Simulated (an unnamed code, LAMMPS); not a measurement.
# Molecular dynamics of liquid aqueous KCl at 289 K (120 atoms)

How do the atoms of liquid aqueous KCl at 289 K (120 atoms) move, and what local order do they keep?

Calculated with the unnamed code; Kohn-Sham DFT, revPBE, PAW (set soft_2), plane waves.

Most raw output is cut from this account.

## 1. Starting point

The cell holds 120 atoms: 38 O, 76 H, 3 K and 3 Cl. Cell: a = 10.881 Å, b = 10.881 Å, c = 10.881 Å, α = 90.0°, β = 90.0°, γ = 90.0°. 38 H2O, 3 K+, 3 Cl- placed at random, at 1.17 g/cm³; overlaps pushed apart, then 10 ps at 389 K with Joung-Cheatham ions (J. Phys. Chem. B 112, 9020 (2008)); SPC/E water (Berendsen, Grigera and Straatsma, J. Phys. Chem. 91, 6269 (1987)). Snapshot after 20 ps at 289 K and fixed volume.

Limits known from the start: The network of contacts between molecules at the start is that of the classical potential that made the cell, and needn't be the one that DFT or experiment would give. The functional has no dispersion term, which matters for the binding between molecules or layers. The density was typed from a rule of thumb and may lie off the real one at this temperature. Only the Γ point is sampled, in a cell whose shortest periodic width is 11 Å.

## 2. How the cell was made

A classical potential makes the cell.

This step: classical MD, Joung-Cheatham ions (J. Phys. Chem. B 112, 9020 (2008)); SPC/E water (Berendsen, Grigera and Straatsma, J. Phys. Chem. 91, 6269 (1987)) (LAMMPS 22 Jul 2025 - Update 4).

File in.lmp:

```
# liquid aqueous KCl
units real
atom_style full
boundary p p p
bond_style harmonic
angle_style harmonic
dihedral_style opls
improper_style harmonic
special_bonds lj 0 0 0.5 coul 0 0 0.75
read_data data.lmp
neigh_modify delay 0 every 1 check yes one 4000
comm_modify cutoff 12.0
timestep 0.5
thermo_style custom step time temp pe press density
thermo_modify norm yes
# push overlapping molecules apart
pair_style soft 2.6
pair_coeff * * 0.0
variable a equal ramp(1,60)
fix ad all adapt 1 pair soft a * * v_a
velocity all create 389 834992 mom yes dist gaussian
fix lim all nve/limit 0.03
fix lan all langevin 389 389 50 834993 zero yes
thermo 1000
run 3000 post no
unfix ad
pair_style lj/cut/coul/long 9.0
pair_modify mix arithmetic tail yes
pair_coeff 1 1 0.1553 3.1660   # O
pair_coeff 2 2 0.0000 1.0000   # H
pair_coeff 3 3 0.4297 2.8384   # K
pair_coeff 4 4 0.0128 4.8305   # Cl
kspace_style pppm 1.0e-4
thermo 100
# [... 17 lines left out ...]
compute msd all msd com yes
thermo 5000
fix md all nvt temp 289 289 100
run 20000 post no
print "== T289: mean square displacement over the hold $(c_msd[4]:%.2f) A^2"
unfix md
uncompute msd
write_dump all custom T289.dump id type xs ys zs modify sort id
```

Started as:

```bash
> lmp -in in.lmp -log none -nocite
```

The input also reads data.lmp (atoms, bonds and types; not printed here).

## 3. Single point at the start

A single point comes first, to see the forces before anything moves.

File input.yaml:

```yaml
crystal:
  lattice:
    - [10.881, 0.0, 0.0]
    - [0.0, 10.881, 0.0]
    - [0.0, 0.0, 10.881]
  atoms:
    - { symbol: O, position: [0.34944, 0.42871, 0.72942] }
    - { symbol: H, position: [0.41981, 0.45703, 0.67754] }
    - { symbol: H, position: [0.2704, 0.45637, 0.69157] }
    - { symbol: O, position: [0.37327, 0.88745, 0.33787] }
    - { symbol: H, position: [0.40179, 0.83417, 0.26862] }
    - { symbol: H, position: [0.33606, 0.96436, 0.30402] }
    - { symbol: O, position: [0.78338, 0.34867, 0.37579] }
    - { symbol: H, position: [0.81027, 0.29013, 0.44134] }
    - { symbol: H, position: [0.83483, 0.33625, 0.30066] }
    - { symbol: O, position: [0.81884, 0.19567, 0.95347] }
    - { symbol: H, position: [0.83407, 0.20569, 0.86339] }
    - { symbol: H, position: [0.82638, 0.10692, 0.97612] }
    - { symbol: O, position: [0.12775, 0.09683, 0.01316] }
    - { symbol: H, position: [0.15908, 0.10284, 0.09934] }
    - { symbol: H, position: [0.06136, 0.03341, 0.00906] }
    - { symbol: O, position: [0.53171, 0.734, 0.64051] }
    - { symbol: H, position: [0.58637, 0.78985, 0.68889] }
    - { symbol: H, position: [0.56936, 0.65027, 0.63643] }
    - { symbol: O, position: [0.74808, 0.85167, 0.74351] }
    - { symbol: H, position: [0.78524, 0.78788, 0.68878] }
    - { symbol: H, position: [0.7985, 0.8596, 0.81994] }
    - { symbol: O, position: [0.22147, 0.09432, 0.27351] }
    - { symbol: H, position: [0.26385, 0.17537, 0.26449] }
    - { symbol: H, position: [0.14776, 0.10412, 0.32752] }
    - { symbol: O, position: [0.56827, 0.17309, 0.10066] }
    - { symbol: H, position: [0.61734, 0.22816, 0.04583] }
    - { symbol: H, position: [0.56446, 0.08889, 0.06402] }
    - { symbol: O, position: [0.89927, 0.27696, 0.16899] }
    - { symbol: H, position: [0.95979, 0.34595, 0.1641] }
    - { symbol: H, position: [0.85553, 0.26883, 0.08857] }
    - { symbol: O, position: [0.05455, 0.26028, 0.7012] }
    - { symbol: H, position: [0.09776, 0.18489, 0.67129] }
    - { symbol: H, position: [0.96418, 0.25144, 0.68704] }
    - { symbol: O, position: [0.57063, 0.34414, 0.87925] }
    - { symbol: H, position: [0.48992, 0.36554, 0.84085] }
    - { symbol: H, position: [0.63551, 0.34063, 0.81426] }
    - { symbol: O, position: [0.12404, 0.81441, 0.3368] }
    - { symbol: H, position: [0.0993, 0.7845, 0.2535] }
    - { symbol: H, position: [0.21396, 0.83342, 0.33706] }
    - { symbol: O, position: [0.56732, 0.03839, 0.74388] }
    - { symbol: H, position: [0.62715, 0.97471, 0.77236] }
    - { symbol: H, position: [0.58533, 0.11822, 0.78572] }
    - { symbol: O, position: [0.07006, 0.44385, 0.16093] }
    - { symbol: H, position: [0.01166, 0.51476, 0.16374] }
    - { symbol: H, position: [0.14044, 0.4643, 0.10549] }
    - { symbol: O, position: [0.38072, 0.79801, 0.87985] }
    - { symbol: H, position: [0.40334, 0.76661, 0.96321] }
    - { symbol: H, position: [0.4313, 0.75515, 0.8162] }
    - { symbol: O, position: [0.41849, 0.10632, 0.53245] }
    - { symbol: H, position: [0.47719, 0.15716, 0.4833] }
    - { symbol: H, position: [0.44145, 0.11038, 0.62135] }
    - { symbol: O, position: [0.83771, 0.04213, 0.51908] }
    - { symbol: H, position: [0.80151, 0.12179, 0.54719] }
    - { symbol: H, position: [0.88364, 0.05536, 0.44058] }
    - { symbol: O, position: [0.92676, 0.6719, 0.59197] }
    - { symbol: H, position: [0.892, 0.62601, 0.52033] }
    - { symbol: H, position: [0.91412, 0.62298, 0.66874] }
    - { symbol: O, position: [0.84173, 0.60398, 0.35758] }
    - { symbol: H, position: [0.78618, 0.53131, 0.34865] }
    - { symbol: H, position: [0.87217, 0.62964, 0.27475] }
    - { symbol: O, position: [0.48519, 0.47709, 0.3871] }
    - { symbol: H, position: [0.49679, 0.55069, 0.3333] }
    - { symbol: H, position: [0.40749, 0.43396, 0.36368] }
    - { symbol: O, position: [0.58733, 0.17748, 0.37039] }
    - { symbol: H, position: [0.5721, 0.16536, 0.28057] }
    - { symbol: H, position: [0.61117, 0.26488, 0.38589] }
    - { symbol: O, position: [0.32854, 0.07607, 0.85295] }
    - { symbol: H, position: [0.2884, 0.04082, 0.92773] }
    - { symbol: H, position: [0.41555, 0.04686, 0.84824] }
    - { symbol: O, position: [0.58991, 0.48883, 0.61452] }
    - { symbol: H, position: [0.55465, 0.4839, 0.5298] }
    - { symbol: H, position: [0.65383, 0.42362, 0.62494] }
    - { symbol: O, position: [0.35001, 0.26548, 0.11372] }
    - { symbol: H, position: [0.35602, 0.31438, 0.1913] }
    - { symbol: H, position: [0.42729, 0.21717, 0.1019] }
    - { symbol: O, position: [0.15486, 0.44746, 0.56219] }
    - { symbol: H, position: [0.13121, 0.53512, 0.57642] }
    - { symbol: H, position: [0.09279, 0.39223, 0.60148] }
    [... 36 atom lines left out ...]
    - { symbol: K, position: [0.2142, 0.30953, 0.90925] }
    - { symbol: K, position: [0.59311, 0.95188, 0.48418] }
    - { symbol: K, position: [0.04496, 0.88169, 0.58476] }
    - { symbol: Cl, position: [0.89765, 0.90142, 0.98745] }
    - { symbol: Cl, position: [0.77253, 0.28433, 0.67905] }
    - { symbol: Cl, position: [0.50392, 0.68743, 0.13128] }
kpoints:
  mp_grid: { grid: [1, 1, 1] }
hamiltonian:
  xc: revpbe
scf:
  occupations: { method: fixed }
output:
  forces: true
```

Started as:

```bash
> dft run input.yaml --threads 4 --pin off --max-ram 8192MiB --backend cpu --events-out ev --progress --plain --runs-dir out
```

The job ended after 7.3 s (4 threads of Arm Neoverse V2, shared host; peak memory 1.3 GiB; 28 s of CPU time).

Numbers from this run:

- free energy: -30720.0281 eV
- free energy per atom: -256.0002 eV/atom
- SCF cycles: 8
- r.m.s. force component: 0.5523 eV/Å
- longest force: 1.671 eV/Å
- Fermi energy: -1.755 eV

The r.m.s. force component of 0.55 eV/Å sets the starting point.

Neighbours are counted within 1.21 Å (H-O), 3.23 Å (O-K).

Length of the force by element and coordination:

```csv
element,coordination,atoms,mean length of the force (eV/Å),spread,least,most
Cl,all,3,0.322,0.155,0.114,0.488
H,all,76,1.02,0.291,0.186,1.67
K,all,3,0.399,0.138,0.218,0.554
K,6,1,0.425,0,0.425,0.425
K,7,2,0.386,0.168,0.218,0.554
O,all,38,0.729,0.266,0.180,1.25
O,2,19,0.617,0.234,0.180,1.14
O,3,18,0.854,0.249,0.401,1.25
O,4,1,0.600,0,0.600,0.600
```

## 4. Dynamics at 289 K

A Nosé–Hoover thermostat steers the temperature while disturbing the dynamics little. The time step is 0.5 fs, short enough for the stretching of bonds to hydrogen.

Edit input.yaml of step 3 so:

```diff
@@ -15 +15,8 @@
   forces: true
+md:
+  timestep: 0.5
+  n_steps: 400
+  ensemble: nvt_nose_hoover
+  temperature: 289
+  initial_velocities: maxwell_boltzmann
+  seed: 3462
```

Wall time 32 min (4 threads); peak memory 1.3 GiB; 2.1 h of CPU time.

The program notes that it switched symmetry off.

The trajectory, sampled:

```csv
time (fs),T (K),potential (meV/atom),conserved (meV/atom)
0.0,289,0.0,0.00
13.5,326,-4.8,-0.03
26.5,283,0.6,0.01
40.0,274,1.6,-0.01
53.5,309,-3.0,-0.02
66.5,284,0.1,0.01
80.0,292,-1.2,-0.01
93.5,287,-0.8,0.00
106.5,285,-0.8,-0.02
120.0,303,-3.5,-0.02
133.5,298,-3.3,-0.04
146.5,303,-4.4,0.01
160.0,286,-3.1,0.03
173.5,293,-4.9,-0.03
186.5,287,-5.3,-0.07
200.0,263,-3.3,-0.05
```

Mean square displacement from the first frame to the last: O 0.48 Å², H 0.71 Å², K 0.25 Å², Cl 0.39 Å².

Mean square displacement against time lag:

```csv
time lag (fs),Cl (Å²),H (Å²),K (Å²),O (Å²)
0.5,6.8e-6,1.8e-4,4.2e-6,1.2e-5
4.5,5.4e-4,0.0119,3.3e-4,9.6e-4
8.5,0.00188,0.0319,0.00113,0.00326
12.5,0.00399,0.0587,0.00239,0.00684
17.0,0.00727,0.0876,0.00433,0.0123
21.0,0.0110,0.114,0.00653,0.0183
25.0,0.0155,0.139,0.00920,0.0254
29.5,0.0213,0.160,0.0127,0.0346
33.5,0.0272,0.173,0.0162,0.0435
37.5,0.0335,0.178,0.0200,0.0531
41.5,0.0405,0.183,0.0242,0.0634
46.0,0.0489,0.192,0.0293,0.0756
50.0,0.0568,0.201,0.0342,0.0870
54.0,0.0650,0.208,0.0394,0.0986
58.5,0.0746,0.216,0.0456,0.112
62.5,0.0835,0.225,0.0513,0.124
66.5,0.0928,0.237,0.0573,0.136
70.5,0.102,0.250,0.0635,0.149
75.0,0.114,0.263,0.0707,0.162
79.0,0.124,0.274,0.0771,0.175
83.0,0.134,0.287,0.0837,0.186
87.5,0.146,0.307,0.0911,0.200
91.5,0.157,0.325,0.0978,0.211
95.5,0.168,0.342,0.105,0.223
100.0,0.180,0.360,0.112,0.235
```

The drift taken off is the plain mean over atoms, not the centre of mass, so with hydrogen in the cell the heavy atoms' values at short lags are too large.

Over the second half of 200 fs the temperature averages 291 K with swings of 17 K r.m.s. The conserved energy stays within 0.13 meV/atom, peak to peak. From first frame to last H has the largest mean square displacement, 0.71 Å² at the end; the farthest move is 2.89 Å. The run spans 0.20 ps, too short for its means to be equilibrium values.

## 5. Distances and neighbours late in the run

The g(r) is a mean over the second half; what follows it is taken at the last frame.

Bonds before and after, by the cutoffs listed below:

```csv
pair,bonds before,bonds after,mean before (Å),mean after (Å),spread before (Å),spread after (Å)
H-O,76,76,1.000,0.982,0.000,0.022
```

Density 1.17 g/cm³, 10.74 Å³ an atom.

Mean of 14 frames. g(r), total and by pair (bins of 0.2 Å):

```csv
r (Å),total,H-H,H-O,H-Cl,H-K,O-O,O-Cl
0.90,4.36,0.00,10.85,0.00,0.00,0.00,0.00
1.10,1.25,0.00,3.12,0.00,0.00,0.00,0.00
1.30,0.00,0.01,0.00,0.00,0.00,0.00,0.00
1.50,0.91,2.23,0.05,0.00,0.00,0.00,0.00
1.70,0.49,0.57,0.64,0.00,0.00,0.00,0.00
1.90,0.47,0.15,0.99,0.27,0.00,0.00,0.00
2.10,0.52,0.59,0.53,2.19,0.00,0.00,0.00
2.30,0.62,1.10,0.21,2.95,0.00,0.00,0.00
2.50,0.58,1.10,0.16,1.75,0.00,0.14,0.00
2.70,0.77,0.96,0.35,1.00,0.24,1.59,0.00
2.90,0.96,0.88,0.72,0.40,0.72,2.04,0.67
3.10,1.08,0.85,1.23,0.33,1.79,1.15,2.29
3.30,1.34,0.98,1.61,0.39,3.12,1.20,3.94
3.50,1.27,1.08,1.50,1.01,2.23,1.04,1.02
3.70,1.25,1.21,1.25,1.62,1.77,1.25,1.13
3.90,1.08,1.10,1.12,1.44,0.70,1.03,0.68
4.10,1.02,1.02,0.97,1.56,0.65,1.25,0.53
4.30,0.98,1.04,0.96,1.13,0.83,0.90,0.50
4.50,0.94,1.01,0.93,0.79,0.67,0.88,0.91
4.70,0.95,0.99,0.94,0.83,0.90,0.86,1.31
4.90,0.94,1.02,0.87,0.92,0.83,0.88,1.41
5.10,0.97,0.97,0.96,0.86,0.95,0.96,1.16
5.30,0.92,0.86,0.93,1.05,1.10,1.04,0.75
```

Bonds by pair of elements; cutoffs follow the first minimum of g(r), held within bounds set by covalent radii, and pairs that aren't listed don't count as bonded:

```csv
pair A-B,cutoff (Å),bonds,mean length (Å),spread (Å),shortest (Å),B about A,A about B
H-O,1.21,76,0.982,0.022,0.928,1,2
O-K,3.38,18,2.84,0.179,2.57,0.474,6
```

The cutoff for O-K falls short of the minimum of g(r), so counts run low and odd coordinations can be artefacts.

How many atoms have how many bonded neighbours:

```csv
element,mean,0,1,2,3,4,5,6,7
Cl,0,3,0,0,0,0,0,0,0
H,1,0,76,0,0,0,0,0,0
K,6,0,0,0,0,0,1,1,1
O,2.47,0,0,21,16,1,0,0,0
```

Bond angles (no mean is given where the spread exceeds 20°):

```csv
angle,count,mean (°),spread (°)
O-K-O,46,-,-
H-O-H,38,104,4.9
H-O-K,36,-,-
K-O-K,1,138,0
```

Hydrogen bonds between water molecules (O–O under 3.5 Å, H–O···O angle under 30°):

```csv
hydrogen bonds to other water,molecules
0,1
1,7
2,10
3,13
4,7
```

First shells of the ions:

```csv
ion,count,shell,mean number
K,3,water O within 3.6 A,7
Cl,3,H within 2.9 A,6.33
```

Bond length by coordination (bonds to H left out):

```csv
element,coordination,atoms,mean bond length (Å)
K,5,1,2.89
K,6,1,2.77
K,7,1,2.86
O,3,16,2.82
O,4,1,3.01
```

The 38 water molecules hold 2.47 hydrogen bonds each to other water on average, with a mean O–O distance of 2.88 Å. Ion shells in this frame: K 7.0 (water O within 3.6 Å), Cl 6.3 (H within 2.9 Å).

(Part 1 of 2 ends here.)

[Logs are printed without paths, hosts, clocks, repeated set-up lines and the standing remarks that a program may print on its own settings, such as how far it seeks lower states.]

[Hosts, paths, dates, database ids (printed as entryN), source tags and the programs' standing remarks are cut or masked in the printed files.]
